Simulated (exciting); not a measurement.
The S K edge of atom 2 in SnS2 (Berndtite-2T), space group P-3m1, with nearest neighbours 3 Sn at 2.56 Å (site symmetry 3m), was computed at 2 levels: exchange and screened direct term (singlet BSE) and independent particles. Common settings: exciting, all-electron LAPW+lo, PBEsol, 5×5×2 shifted k points, 25 conduction bands, |G+q| up to 3 bohr⁻¹, full RPA screening with nempty = 50, Lorentzian half width 0.45 eV.

Energy from the Kohn–Sham onset, core level to the lowest empty state found on the meshes used; all runs on one relative scale:

```csv
E (eV),run 1,run 2
-4.5,0.03,0.02
-4.0,0.04,0.02
-3.5,0.05,0.02
-3.0,0.06,0.03
-2.5,0.09,0.03
-2.0,0.14,0.04
-1.5,0.24,0.06
-1.0,0.53,0.08
-0.5,1.28,0.15
0.0,1.28,0.31
0.5,1.00,0.56
1.0,0.64,0.83
1.5,0.41,0.70
2.0,0.45,0.35
2.5,0.70,0.26
3.0,0.95,0.34
3.5,1.10,0.52
4.0,0.96,0.71
4.5,0.79,0.92
5.0,0.59,1.12
5.5,0.43,1.01
6.0,0.32,0.67
6.5,0.33,0.39
7.0,0.45,0.34
7.5,0.56,0.40
8.0,0.64,0.48
8.5,0.52,0.63
9.0,0.45,0.61
9.5,0.41,0.58
10.0,0.35,0.53
10.5,0.33,0.46
11.0,0.31,0.42
11.5,0.32,0.39
12.0,0.32,0.38
12.5,0.31,0.38
13.0,0.28,0.36
13.5,0.31,0.33
14.0,0.35,0.34
14.5,0.37,0.38
15.0,0.37,0.42
15.5,0.37,0.44
16.0,0.38,0.43
16.5,0.39,0.44
17.0,0.39,0.46
17.5,0.36,0.48
18.0,0.36,0.48
18.5,0.31,0.50
19.0,0.30,0.45
```

The database entry behind the starting cell differs from later determinations by our own check (c about 0.5 % short), so it need not match the best structure at ambient conditions.

Q: Which run is which, and why?

Run 1: exchange and screened direct term (singlet BSE); highest local maximum in the window at -0.3 eV. Run 2: independent particles; highest local maximum in the window at 5.0 eV. The attractive direct term pulls weight down: the curves pass 0.21 at -1.6 and -0.2 eV in the order of the runs. Fine structure above the first lines is partly noise of the 50-point mesh.

Wall times in the study that this comes from, which may hold more runs than are used here (exciting, PBEsol, LAPW, SnS2, 3 atoms, k-mesh 5×5×2), on shared hosts:

| run | empty bands | hardware | runs | wall time |
| --- | --- | --- | --- | --- |
| SCF | – | 2 MPI ranks of Arm Neoverse V1 | 2 | 24 to 28 s each |
| core-level BSE | 25 | 2 MPI ranks of Arm Neoverse V1 | 1 | 14 min |
| independent-particle core spectrum, from stored matrix elements | 25 | 2 threads of Arm Neoverse V1 | 1 | 3 s |

Each time is that of one step. Some steps read the files of earlier runs, which need not all be listed here.

[Banner, clock and machine lines of the logs are left out without a mark of their own.]

[Logs are printed without paths, hosts, clocks, repeated set-up lines and the standing remarks that a program may print on its own settings, such as how far it seeks lower states.]

[Hosts, paths, dates, database ids (printed as entryN), source tags and the programs' standing remarks are cut or masked in the printed files.]
